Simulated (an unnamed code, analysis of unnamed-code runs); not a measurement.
# Charge state 0 of V_H in MgH2 (P4_2/mnm)

How does the lattice of MgH2 (P4_2/mnm) respond to V_H at charge 0, and which states lie at the filling edge? The model is a cell of 216 host atoms with 1 H taken out.

Method: plane-wave PAW DFT, PBEsol; relaxation and single points of a defect supercell, in the unnamed code.

## 1. Set-up

The cell holds 215 atoms: 72 Mg and 143 H. Its edges and angles: a = 16.181 Å, b = 16.181 Å, c = 12.663 Å, α = 54.1°, β = 54.1°, γ = 71.9°. It derives from MgH2 (space group P4_2/mnm). Nearest the centre at fractional (0.315, 0.518, 0.625): Mg108 at 1.93 Å, Mg40 at 1.95 Å, Mg134 at 1.95 Å, H47 at 2.48 Å, H140 at 2.74 Å, H42 at 2.74 Å, H45 at 2.74 Å, H124 at 2.74 Å.

The host's dielectric constants go in as inputs: (4.16, 4.16, 4.21) for the electrons alone, (11.89, 11.89, 8.50) with the ions, from a response run on this crystal (DFPT, PBEsol) at that run's own cell.

The cell's shortest repeat is 12.7 Å.

The total moment is held at 1 μB.

## 2. Relaxing the atoms, PBEsol

Random displacements of about 0.05 Å break the site symmetry at the start, so that the relaxation can reach a distorted minimum if there is one. Forces are taken at the zone centre alone. The electron count is odd, so at least one spin is unpaired; this run locks the moment at 1 μB.

Input file q0_M1.relax_smeared/input.yaml:

```yaml
crystal:
  lattice:
    - [0.0, 4.47718515, 3.0077407]
    - [4.47718515, 0.0, 3.0077407]
    - [4.47718515, 4.47718515, 0.0]
  atoms:
    - { symbol: Mg, position: [0.25, 0.25, 0.25] }
    - { symbol: Mg, position: [0.75, 0.75, 0.75] }
    - { symbol: Mg, position: [0.0, 0.0, 0.0] }
    - { symbol: Mg, position: [0.5, 0.5, 0.5] }
    - { symbol: H, position: [0.0, 0.0, 0.69554375] }
    - { symbol: H, position: [0.5, 0.5, 0.19554375] }
    - { symbol: H, position: [0.44554375, 0.05445625, 0.75] }
    - { symbol: H, position: [0.94554375, 0.55445625, 0.25] }
    - { symbol: H, position: [0.0, 0.0, 0.30445625] }
    - { symbol: H, position: [0.5, 0.5, 0.80445625] }
    - { symbol: H, position: [0.05445625, 0.44554375, 0.75] }
    - { symbol: H, position: [0.55445625, 0.94554375, 0.25] }
  supercell: [3, 3, 2]
  defects: [{ vacancy: 43 }]
basis:
  ecutwfc: 420
  xc_grid: 2
hamiltonian:
  xc: pbesol
kpoints:
  mp_grid: { grid: [1, 1, 1] }
magnetization:
  spin_polarized: true
  initial_magnetization: 1
  spin_locking: { lock_magnetization: hard }
scf:
  occupations: { method: fermi_dirac, width: 0.01 }
  max_iter: 100
output:
  forces: true
  charged_corrections: { epsilon: [4.16, 4.16, 4.21], static_epsilon: [11.89, 11.89, 8.5] }
relax:
  f_tol: 0.01
  max_steps: 80
  random_displacement: { amplitude: 0.05, seed: 8 }
checkpoint:
  write: "../q0_M1.relax_smeared.run"
  compress: false
  write_wavefunctions: true
  write_every: 100000
```

Command:

```bash
$ dft run input.yaml --threads 4 --pin off --max-ram 15073MiB --backend cpu --events-out ev --progress --plain --runs-dir out
```

Numbers of over 12 decimals in the logs are rounded to 6 here.

Log:

```text
[... repeated set-up lines and file paths are left out, and long positions are rounded to six places ...]
Engine: dft, aarch64-unknown-linux-gnu
Pseudopotentials: kind: paw
Pseudopotential: Mg, paw, valence charge 10, recommended cutoff 420 eV (normal), Mg.paw
Pseudopotential: H, paw, valence charge 1, recommended cutoff 420 eV (normal), H.paw
Functional definition: PBEsol
  exchange = pbesol_x
  correlation = pbesol_c
Crystal: 215 atoms, lattice volume = 2170.466 Å³
Basis set: ecut = 420 eV, 42383 PW (Γ), exchange–correlation on 240×240×180 points (8 copies of the dense FFT grid, shifted against one another)
Bands: 647, of which v1, the nominal top of the filled ones, is band 432 counted from 1 (431 counted from 0)
Symmetry: 1 space group operations
k-points: 1
Non-local potential: Mg, projectors of the file, l = 0: 3, l = 1: 2, l = 2: 1
Non-local potential: H, projectors of the file, l = 0: 2, l = 1: 1
PAW form: soft (Blöchl's): semilocal exchange-correlation on the pseudo side does not see the compensation charge
PAW frozen core: Mg, regenerated for the run's functional, and the local potential with it (the file was generated under x = pbe(κ = 0.804, μ = 0.219515), c = pbe(β = 0.066725))
PAW one-centre angular grid: Mg, 110 points (default); XC on 64 Gauss nodes
PAW one-centre angular grid: H, 110 points (default); XC on 64 Gauss nodes
Initial density: superposition of atomic densities (chi_scale 0.1, normalization cell, long waves kept (reshape's long-wave potential 0.02 eV rms))
Starting moments: Σ|m| = 1 μB on 215 of 215 sites
Initial wavefunctions: pseudopotential atomic-orbital guess
Functional: x = pbesol(κ = 0.804, μ = 0.123457), c = pbesol(β = 0.046)
SCF iter   1: F=—  HF=-139986.960202 eV  |F-HF|=—  |Δ(HF+E_count)|=         —  Δρ=3.97e-2 (↑3.96e-2 ↓3.97e-2)  dr2=1.23e2  dr2_m=4.25e-2  M=1.000 μB ∫|m|=1.039 μB  β_m=0.30  ethr=3.10e-3  ⟨swp⟩=6.0  Hψ=5912  notcnv=0  defer=166
preconditioner: auto → Resta (q_TF=auto, 2.340 Å⁻¹)  ε∞=2.7  [insulator: Δε(μ)=0.760 eV  Ē_g=10.467 eV  σ=0.010 eV  W_gap=1.00  n_scr=458 (ndim 8)  ℏωp=13.5 eV  f_vac=0.000  D(μ)=0.00/eV (n_scr^D=0)  ε∞_Penn≈2.7]
spin=Collinear: Resta preconditioning applied to the charge; magnetization (m = ρ↑ − ρ↓) channel mixes plain (no charge-response kernel on spin).
SCF iter   2: F=—  HF=-139962.820963 eV  |F-HF|=—  |Δ(HF+E_count)|=    2.41e1  Δρ=2.67e-2 (↑2.67e-2 ↓2.67e-2)  dr2=5.86e1  dr2_m=2.54e-2  M=1.000 μB ∫|m|=1.033 μB  β_m=0.63  ethr=3.10e-3  ⟨swp⟩=2.0  Hψ=1499  notcnv=0  defer=418
SCF iter   3: F=—  HF=-139941.397510 eV  |F-HF|=—  |Δ(HF+E_count)|=    2.14e1  Δρ=2.61e-3 (↑2.61e-3 ↓2.58e-3)  dr2=3.01e-1  dr2_m=5.24e-4  M=1.000 μB ∫|m|=1.042 μB  β_m=0.69  ethr=3.10e-3  ⟨swp⟩=2.5  Hψ=1169  notcnv=0  defer=418
SCF iter   4: F=—  HF=-139941.508966 eV  |F-HF|=—  |Δ(HF+E_count)|=   1.11e-1  Δρ=9.38e-4 (↑9.38e-4 ↓9.28e-4)  dr2=3.33e-2  dr2_m=4.29e-5  M=1.000 μB ∫|m|=1.045 μB  β_m=0.81  ethr=3.49e-5  ⟨swp⟩=2.5  Hψ=1761  notcnv=0  defer=422
SCF iter   5: F=—  HF=-139941.534307 eV  |F-HF|=—  |Δ(HF+E_count)|=   2.53e-2  Δρ=7.75e-5 (↑7.71e-5 ↓7.75e-5)  dr2=3.36e-4  dr2_m=3.18e-7  M=1.000 μB ∫|m|=1.046 μB  β_m=0.90  ethr=3.86e-6  ⟨swp⟩=2.0  Hψ=1168  notcnv=0  defer=422
SCF iter   6: F=—  HF=-139941.534318 eV  |F-HF|=—  |Δ(HF+E_count)|=   1.07e-5  Δρ=1.40e-5 (↑1.38e-5 ↓1.40e-5)  dr2=2.25e-5  dr2_m=9.77e-8  M=1.000 μB ∫|m|=1.046 μB  β_m=0.95  ethr=3.89e-8  ⟨swp⟩=2.0  Hψ=1736  notcnv=0  defer=422
SCF iter   7: F=-139941.534328 eV  HF=-139941.534329 eV  |F-HF|=7.20e-7  |Δ(HF+E_count)|=   1.10e-5  Δρ=3.26e-6 (↑3.21e-6 ↓3.26e-6)  dr2=2.06e-6  dr2_m=1.68e-9  M=1.000 μB ∫|m|=1.046 μB  ethr=2.90e-10  ⟨swp⟩=4.0  Hψ=3214  notcnv=0
SCF 1 converged in 7 iterations: F = -139941.534328 eV  dr2 = 2.06e-6
  greatest PAW one-centre occupation: 1.000 electrons in one spin orbital (limit 2), on the Mg atom at site 39 (counted from 0), in its partial waves of l = 0
relax step   1: F+E_penalty+E_count = -139941.53432796 eV  Δ(F+E_penalty+E_count) = +0.000e0 eV  max|allowed force component| = 7.027e-1 eV/Å  Δτ_max = 0.0000 Å  (7 SCF iters, dr2 threshold 2.50e-6 eV, accepted)
[... the SCF cycles and remarks between the steps are left out from here to the last step ...]
relax step   2: F+E_penalty+E_count = -139942.28259916 eV  Δ(F+E_penalty+E_count) = -7.483e-1 eV  max|allowed force component| = 4.341e-1 eV/Å  Δτ_max = 0.1464 Å  (5 SCF iters, dr2 threshold 3.09e-5 eV, accepted)
relax step   3: F+E_penalty+E_count = -139942.82356537 eV  Δ(F+E_penalty+E_count) = -5.410e-1 eV  max|allowed force component| = 1.413e-2 eV/Å  Δτ_max = 0.0871 Å  (5 SCF iters, dr2 threshold 1.18e-5 eV, accepted)
relax step   4: F+E_penalty+E_count = -139942.82356613 eV  Δ(F+E_penalty+E_count) = -7.646e-7 eV  max|allowed force component| = 1.404e-2 eV/Å  Δτ_max = 0.0000 Å  (3 SCF iters, accepted)
SCF iter   1: F=—  HF=-139942.827310 eV  |F-HF|=—  |Δ(HF+E_count)|=         —  Δρ=2.88e-4 (↑2.88e-4 ↓2.88e-4)  dr2=6.18e-3  dr2_m=1.46e-6  M=1.000 μB ∫|m|=1.046 μB  β_m=0.30  ethr=7.74e-6  ⟨swp⟩=5.5  Hψ=3029  notcnv=0  defer=422
SCF iter   2: F=—  HF=-139942.826481 eV  |F-HF|=—  |Δ(HF+E_count)|=   8.29e-4  Δρ=2.04e-4 (↑2.04e-4 ↓2.04e-4)  dr2=3.00e-3  dr2_m=6.83e-7  M=1.000 μB ∫|m|=1.046 μB  β_m=0.65  ethr=7.16e-7  ⟨swp⟩=1.0  Hψ=1490  notcnv=0  defer=422
SCF iter   3: F=—  HF=-139942.825696 eV  |F-HF|=—  |Δ(HF+E_count)|=   7.85e-4  Δρ=1.24e-5 (↑1.21e-5 ↓1.24e-5)  dr2=1.96e-5  dr2_m=1.20e-8  M=1.000 μB ∫|m|=1.046 μB  β_m=0.76  ethr=3.48e-7  ⟨swp⟩=2.0  Hψ=1160  notcnv=0  defer=422
SCF iter   4: F=—  HF=-139942.825500 eV  |F-HF|=—  |Δ(HF+E_count)|=   1.96e-4  Δρ=3.74e-6 (↑3.68e-6 ↓3.74e-6)  dr2=8.82e-7  dr2_m=1.55e-9  M=1.000 μB ∫|m|=1.046 μB  β_m=0.88  ethr=2.27e-9  ⟨swp⟩=2.0  Hψ=1579  notcnv=0  defer=422
SCF iter   5: F=-139942.825500 eV  HF=-139942.825500 eV  |F-HF|=9.87e-9  |Δ(HF+E_count)|=   3.31e-7  Δρ=5.65e-7 (↑5.62e-7 ↓5.65e-7)  dr2=2.06e-8  dr2_m=7.71e-11  M=1.000 μB ∫|m|=1.046 μB  ethr=1.16e-11  ⟨swp⟩=3.5  Hψ=3029  notcnv=0
SCF 5 converged in 5 iterations: F = -139942.825500 eV  dr2 = 2.06e-8
relax step   5: F+E_penalty+E_count = -139942.82550024 eV  Δ(F+E_penalty+E_count) = -1.934e-3 eV  max|allowed force component| = 6.344e-3 eV/Å  Δτ_max = 0.0104 Å  (5 SCF iters, accepted)
NSCF: frozen V_eff on 1 k-points
the search or the solves at the SCF's close may have found levels that the self-consistency loop had missed (the run counts none). By its estimate they hold under 1e-12 electrons; where the run keeps them, the occupations were computed again with them
the band table was solved once a step of the walk had ended and its energy, with any forces and stress, was formed, with the checks that follow a solve (4961 applications of the Hamiltonian). They found nothing against the state; [...]
SCF converged after 5 iterations
Magnetization: 1.0000 μB (432.0000 up, 431.0000 down)
Absolute magnetization: 1.0453 μB (∫|ρ↑−ρ↓|, with the PAW one-centre terms)
Spin contamination: 0.0021 ħ² per cell (⟨S²⟩ above its minimum at these occupations)
Per-site moments (μB) at R_I (Å): [(8.701920679404058e-5, 0.794881), (1.7191650126265514e-5, 0.794847), (1.2509794489085564e-5, 0.794995), [... 212 left out ...]
Free energy (F): -139942.825500 eV
Harris-Foulkes:  -139942.825500 eV  (|F-HF|=9.87e-9)
Internal energy: -139942.825500 eV  (E = F + TS)
E sigma→0 (E₀):  -139942.825500 eV
Fermi energy:    4.713289 (↑ 4.908167, ↓ 3.619015) eV
--- Per-component energies (eV) ---
  E_band       = -26858.199637
  E_kinetic    = 7436.997923
  E_local      = -123681.253438  (includes V_loc(G=0)·N_el)
  E_nonlocal   = 7096.338121
  E_hartree    = 44316.503918
  E_xc         = -3355.047534
  E_vxc        = -4360.557008  (∫ρ·V_xc dr)
  E_paw        = -20299.779369  (= ΣΔE_a)
  E_vpaw       = -1982.549501  (= ΣTr[D̂ρ^β])
  E_aug_tail   = -0.184302  (compensation charges beyond the density's cutoff)
  E_ewald      = -51460.638901
  E_core_change = 4.238083  (= ΣΔE_core)
  E_smearing   = -0.000000  (= −TS)
  E_closure    = 0.000000  (closes the sum)
  Σ components = -139942.825500   (vs F -139942.825500, Δ=0.00e0)
--- Forces (eV/Å), atoms counted from 1 ---
  atom   1  Mg     0.00045202    -0.00065031    -0.00271308
  atom   2  Mg    -0.00055955    -0.00067298    -0.00120553
  [... 37 atoms left out ...]
  atom  40  Mg     0.00121446     0.00021091    -0.00232422
  [... 1 atom left out ...]
  atom  42  H      0.00065894     0.00226158     0.00336349
  [... 4 atoms left out ...]
  atom  47  H     -0.00526364     0.00520059     0.00054603
  [... 57 atoms left out ...]
  atom 105  H      0.00249277    -0.00108076    -0.00551727
  [... 2 atoms left out ...]
  atom 108  Mg    -0.00088744     0.00174083     0.00012370
  [... 3 atoms left out ...]
  atom 112  H     -0.00042517    -0.00176200     0.00424329
  atom 113  H      0.00031636    -0.00260758     0.00045453
  [... 2 atoms left out ...]
  atom 116  H      0.00208635    -0.00042486    -0.00161547
  [... 7 atoms left out ...]
  atom 124  H      0.00132801     0.00269397    -0.00146346
  [... 9 atoms left out ...]
  atom 134  Mg     0.00176667    -0.00011337     0.00292895
  [... 81 atoms left out ...]
  max |Σ_I F_I| component: 2.72e-5 eV/Å
--- Band table (eV) ---
  k-point 0 ↑: bands = ["-71.3815", "-71.3581", "-71.3569", "-71.2942", [... 639 left out ...] "13.1156", "13.1365", "13.1376", "13.1385"]
  k-point 0 ↓: bands = ["-71.3622", "-71.3402", "-71.3391", "-71.2916", [... 639 left out ...] "13.1404", "13.1421", "13.1448", "13.1484"]
--- Relaxed structure (5 steps of the walk, 5 accepted, 0 SCFs on fresh bases) ---
  F+E_penalty+E_count = -139942.82550024 eV   max|allowed force component| = 6.344e-3 eV/Å
  atoms:
    - { symbol: Mg, position: [0.083531, 0.083118, 0.124736] }
    - { symbol: Mg, position: [0.250193, 0.249892, 0.374679] }
    [... 37 atoms left out ...]
    - { symbol: Mg, position: [0.165923, 0.498807, 0.751149] }
    [... 1 atom left out ...]
    - { symbol: H, position: [0.167378, 0.498462, 0.598323] }
    [... 4 atoms left out ...]
    - { symbol: H, position: [0.186543, 0.647000, 0.624580] }
    [... 57 atoms left out ...]
    - { symbol: H, position: [0.499319, 0.501312, 0.401448] }
    [... 2 atoms left out ...]
    - { symbol: Mg, position: [0.415654, 0.417924, 0.624560] }
    [... 3 atoms left out ...]
    - { symbol: H, position: [0.332138, 0.334396, 0.847659] }
    - { symbol: H, position: [0.498894, 0.501031, 0.597621] }
    [... 2 atoms left out ...]
    - { symbol: H, position: [0.332568, 0.334677, 0.651486] }
    [... 7 atoms left out ...]
    - { symbol: H, position: [0.334894, 0.665882, 0.347130] }
    [... 9 atoms left out ...]
    - { symbol: Mg, position: [0.334756, 0.667599, 0.498002] }
    [... 81 atoms left out ...]
```

The job ended after 4.3 min (4 threads of Arm Neoverse V2, shared host; peak memory 7.4 GiB).

Step by step:

```
step  energy less that of the first step (eV)  largest force component (eV/Å)
   1                                   0.0000                          0.7027
   2                                  -0.7483                          0.4341
   3                                  -1.2892                          0.0141
   4                                  -1.2892                          0.0140
   5                                  -1.2912                          0.0063
```

The atoms that moved most (Å, from the sites as typed, ahead of the random displacement, the mean shift of all atoms taken out):

```
 atom      dx      dy      dz  length
  H47  -0.020   0.020   0.000   0.029
 H112   0.017  -0.016  -0.003   0.024
Mg108   0.017  -0.017   0.000   0.024
 H113   0.016  -0.016  -0.003   0.023
 H116   0.015  -0.016   0.003   0.023
 H140  -0.015   0.012   0.010   0.022
 H105   0.014  -0.015   0.004   0.022
  H42  -0.012   0.015  -0.010   0.021
```

The largest force component ends at 0.0063 eV/Å, within the tolerance of 0.01 eV/Å. The energy fell by 1.29 eV, counted from the randomly displaced start.

Neighbours of the ideal centre at the end:

```
 atom  distance (Å)
Mg108         1.906
 Mg40         1.959
Mg134         1.961
  H47         2.445
 H113         2.725
 H112         2.725
 H116         2.725
  H45         2.728
 H105         2.732
 H140         2.734
 H124         2.735
  H42         2.736
```

(Part 1 of 2 ends here.)

[Logs are printed without paths, hosts, clocks, repeated set-up lines and the standing remarks that a program may print on its own settings, such as how far it seeks lower states.]

[Hosts, paths, dates, database ids (printed as entryN), source tags and the programs' standing remarks are cut or masked in the printed files.]

[A defect's name tells the site on which it was built; relaxed atoms can leave that site.]

[For some hosts the program warned that the k-mesh of the response run may be too coarse for force constants and the static dielectric constant; such warnings are not shown here.]
